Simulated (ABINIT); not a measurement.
# GaP (F-43m): zero-point renormalisation of the gap, part 2 of 2

How much does zero-point motion change the gap of GaP (F-43m)?

ABINIT 10.8.3; DFT LDA, scalar-relativistic, plane waves, HGH norm-conserving pseudopotentials.

So far. Step 9 (Sums over the zone): At 300 K the heat capacity has reached 87 % of the Dulong-Petit value. Step 10 (Modes with the sum rule): Before neutrality was imposed the Born charges missed it by 0.11 e, so ε₀, the LO modes and the intensities above are not converged in mesh or cutoff. The relaxed cell has a = 5.320 Å (conventional setting).

## (12) Band edges against temperature (continued)

At zero temperature. Terms at the band edges:

| edge | k (fractions) | Kohn-Sham level (eV) | Fan (meV) | Debye-Waller (meV) | sum (meV) | Z |
| --- | --- | --- | --- | --- | --- | --- |
| valence top | 0 0 0 | 5.291 | -118 | 143 | 25 | 1.017 |
| conduction bottom | 0.45833 0.45833 0 | 6.722 | -80 | 54 | -26 | 0.969 |

Electron-phonon part alone, no thermal expansion. The change of the gap by temperature:

| temperature (K) | on the mass shell (meV) | linearised quasiparticle (meV) |
| --- | --- | --- |
| 0 | -51 | -51 |
| 100 | -56 | -56 |
| 200 | -74 | -72 |
| 300 | -98 | -94 |
| 400 | -124 | -118 |
| 500 | -151 | -142 |
| 600 | -178 | -166 |
| 700 | -206 | -189 |
| 800 | -233 | -212 |

At 0 K, on the mass shell, the valence top moves by +25 meV and the conduction bottom by -26 meV; Fan and Debye-Waller terms largely cancel.

## (13) Band edges against temperature

The sum is carried to a 12×12×12 mesh with interpolated potentials, at a broadening of 0.1 eV.

File zpr.abi:

```
# electron-phonon self-energy
optdriver 7
eph_task 4
getwfk_filepath "nscfo_WFK"
getddb_filepath "all_DDB"
getdvdb_filepath "all_DVDB"
getpot_filepath "gso_POT"
eph_stern 1
ddb_ngqpt 4 4 4
eph_ngqpt_fine 12 12 12
eph_intmeth 1
zcut 0.1 eV
tmesh 0.0 100.0 9
gw_qprange 0
symsigma 1
eph_np_pqbks 1 16 1 1 1
dipquad 0
quadquad 0
prtphdos 0
ph_nqpath 0

# basis, mesh and filling
ecut 24.0
ixc 7
ngkpt 24 24 24
nshiftk 1
shiftk 0.0 0.0 0.0
istwfk *1
occopt 1
nband 10
nstep 100
diemac 9.0
prtebands 0
prtgsr 0
useylm 1

# cell and atoms
acell 3*1.0 Angstrom
rprim 
    -2.660061704 0.0 2.660061704
    0.0 2.660061704 2.660061704
    -2.660061704 2.660061704 0.0
ntypat 2
znucl 31 15
natom 2
typat 1 2
xred 
    0.0 0.0 0.0
    0.25 0.25 0.25
pp_dirpath "./pseudo"
pseudos "Ga.hgh, P.hgh"
```

On the command line:

```
$ OMP_NUM_THREADS=1 mpirun -n 16 abinit zpr.abi > zpr.log
```

The job ended after 8.6 s (16 MPI ranks of Arm Neoverse V2, shared host).

Read from the output:

```yaml
shift_of_the_gap_at_300_k: -108 meV
```

At zero temperature. Terms at the band edges:

| edge | k (fractions) | Kohn-Sham level (eV) | Fan (meV) | Debye-Waller (meV) | sum (meV) | Z |
| --- | --- | --- | --- | --- | --- | --- |
| valence top | 0 0 0 | 5.291 | -121 | 146 | 25 | 0.965 |
| conduction bottom | 0.45833 0.45833 0 | 6.722 | -82 | 55 | -26 | 0.973 |

At 0 K, on the mass shell, the valence top moves by +25 meV and the conduction bottom by -26 meV; Fan and Debye-Waller terms largely cancel.

## (14) Band edges against temperature

The sum is carried to a 24×24×24 mesh with interpolated potentials, at a broadening of 0.1 eV.

Changes to zpr.abi since step 13:

```diff
@@ -9,3 +9,3 @@
 ddb_ngqpt 4 4 4
-eph_ngqpt_fine 12 12 12
+eph_ngqpt_fine 24 24 24
 eph_intmeth 1
```

Wall time 32 s (16 MPI ranks).

Numbers from this step:

```yaml
zero_point_shift_of_the_gap: -53 meV
shift_of_the_gap_at_300_k: -110 meV
```

At zero temperature. Terms at the band edges:

| edge | k (fractions) | Kohn-Sham level (eV) | Fan (meV) | Debye-Waller (meV) | sum (meV) | Z |
| --- | --- | --- | --- | --- | --- | --- |
| valence top | 0 0 0 | 5.291 | -121 | 147 | 26 | 0.966 |
| conduction bottom | 0.45833 0.45833 0 | 6.722 | -83 | 55 | -27 | 0.974 |

At 0 K, on the mass shell, the valence top moves by +26 meV and the conduction bottom by -27 meV; Fan and Debye-Waller terms largely cancel.

## (15) Band edges against temperature

On the same mesh the broadening is made smaller; the limit of no broadening needs ever denser meshes.

Changes to zpr.abi since step 14:

```diff
@@ -11,3 +11,3 @@
 eph_intmeth 1
-zcut 0.1 eV
+zcut 0.02 eV
 tmesh 0.0 100.0 9
```

It took 32 s on 16 MPI ranks; 8.5 min of CPU time.

Numbers from this step:

* zero-point shift of the gap: -57 meV
* shift of the gap at 300 K: -118 meV

At zero temperature. Terms at the band edges:

| edge | k (fractions) | Kohn-Sham level (eV) | Fan (meV) | Debye-Waller (meV) | sum (meV) | Z |
| --- | --- | --- | --- | --- | --- | --- |
| valence top | 0 0 0 | 5.291 | -119 | 147 | 28 | 0.931 |
| conduction bottom | 0.45833 0.45833 0 | 6.722 | -84 | 55 | -29 | 0.949 |

At 0 K, on the mass shell, the valence top moves by +28 meV and the conduction bottom by -29 meV; Fan and Debye-Waller terms largely cancel.

## (16) The sums compared

A converged shift doesn't depend on mesh or broadening.

On the mass shell; meshes finer than the solved one use interpolated potentials. Shifts by mesh:

| q mesh of the sum | broadening (eV) | shift at 0 K (meV) | shift at 300 K (meV) | CPU time (s) |
| --- | --- | --- | --- | --- |
| 4x4x4 | 0.1 | -51 | -98 | 30 |
| 12x12x12 | 0.1 | -51 | -108 | 135 |
| 24x24x24 | 0.1 | -53 | -110 | 517.6 |
| 24x24x24 | 0.02 | -57 | -118 | 512.1 |

## (17) What came out

```json
{
  "space group after relaxation": "F-43m",
  "volume per atom": "18.8 Å³",
  "highest optical zone-centre mode (no LO-TO term)": "369.5 cm⁻¹",
  "highest mode moved by the LO-TO term (probably not converged in the k mesh)": "401.4 cm⁻¹",
  "mean high-frequency dielectric constant (probably not converged in the k mesh)": "10.5",
  "largest Born charge in size (third of the trace) (probably not converged in the k mesh)": "2.11 e",
  "mean static dielectric constant (probably not converged in the k mesh)": "12.4",
  "q mesh": "4×4×4",
  "lowest mode on the q mesh (acoustic ones at the zone centre apart)": "69.9 cm⁻¹",
  "zero-point energy per atom": "47.2 meV",
  "heat capacity at 300 K": "21.6 J/(mol atoms K)",
  "vibrational entropy at 300 K": "25.4 J/(mol atoms K)",
  "Kohn-Sham gap on the mesh": "1.43 eV",
  "zero-point shift of the gap": "-57 meV",
  "shift of the gap at 300 K": "-118 meV",
  "imaginary modes on the q mesh": "none"
}
```

What this shows: Electron-phonon coupling alone, on the mass shell and without the expansion of the lattice, changes the 1.43 eV Kohn-Sham gap of GaP (F-43m) by -57 meV at 0 K and by -118 meV at 300 K, in the last sum; the other sums gave -51, -51 and -53 meV at 0 K. At the LDA level the optical modes of GaP (F-43m) at the zone centre (no LO-TO term) lie at 370 cm⁻¹. Along the directions run, the highest mode that the macroscopic field moves lies at 401 cm⁻¹. Lattice motion raises the mean dielectric constant from 10.53 to 12.43. The Born charges miss their sum rule by 0.11 e, a sign that the k mesh or the cutoff is short for the field response. ε∞, the Born charges and what follows from them are probably not converged in the k mesh. The Lyddane-Sachs-Teller relation holds: (ωLO/ωTO)² is 1.18 and ε₀/ε∞ is 1.18. These are harmonic frequencies at zero temperature: anharmonic shifts and linewidths and thermal expansion are left out. The HGH files keep few electrons and have no core correction, which is cheap but rough for Ga. The relaxed cell is 7 % smaller in volume than the measured one, and all results belong to that cell.

[Host names and launcher messages were left out of these logs when they were recorded.]

[Logs are printed without paths, hosts, clocks, repeated set-up lines and the standing remarks that a program may print on its own settings, such as how far it seeks lower states.]

[Hosts, paths, dates, database ids (printed as entryN), source tags and the programs' standing remarks are cut or masked in the printed files.]
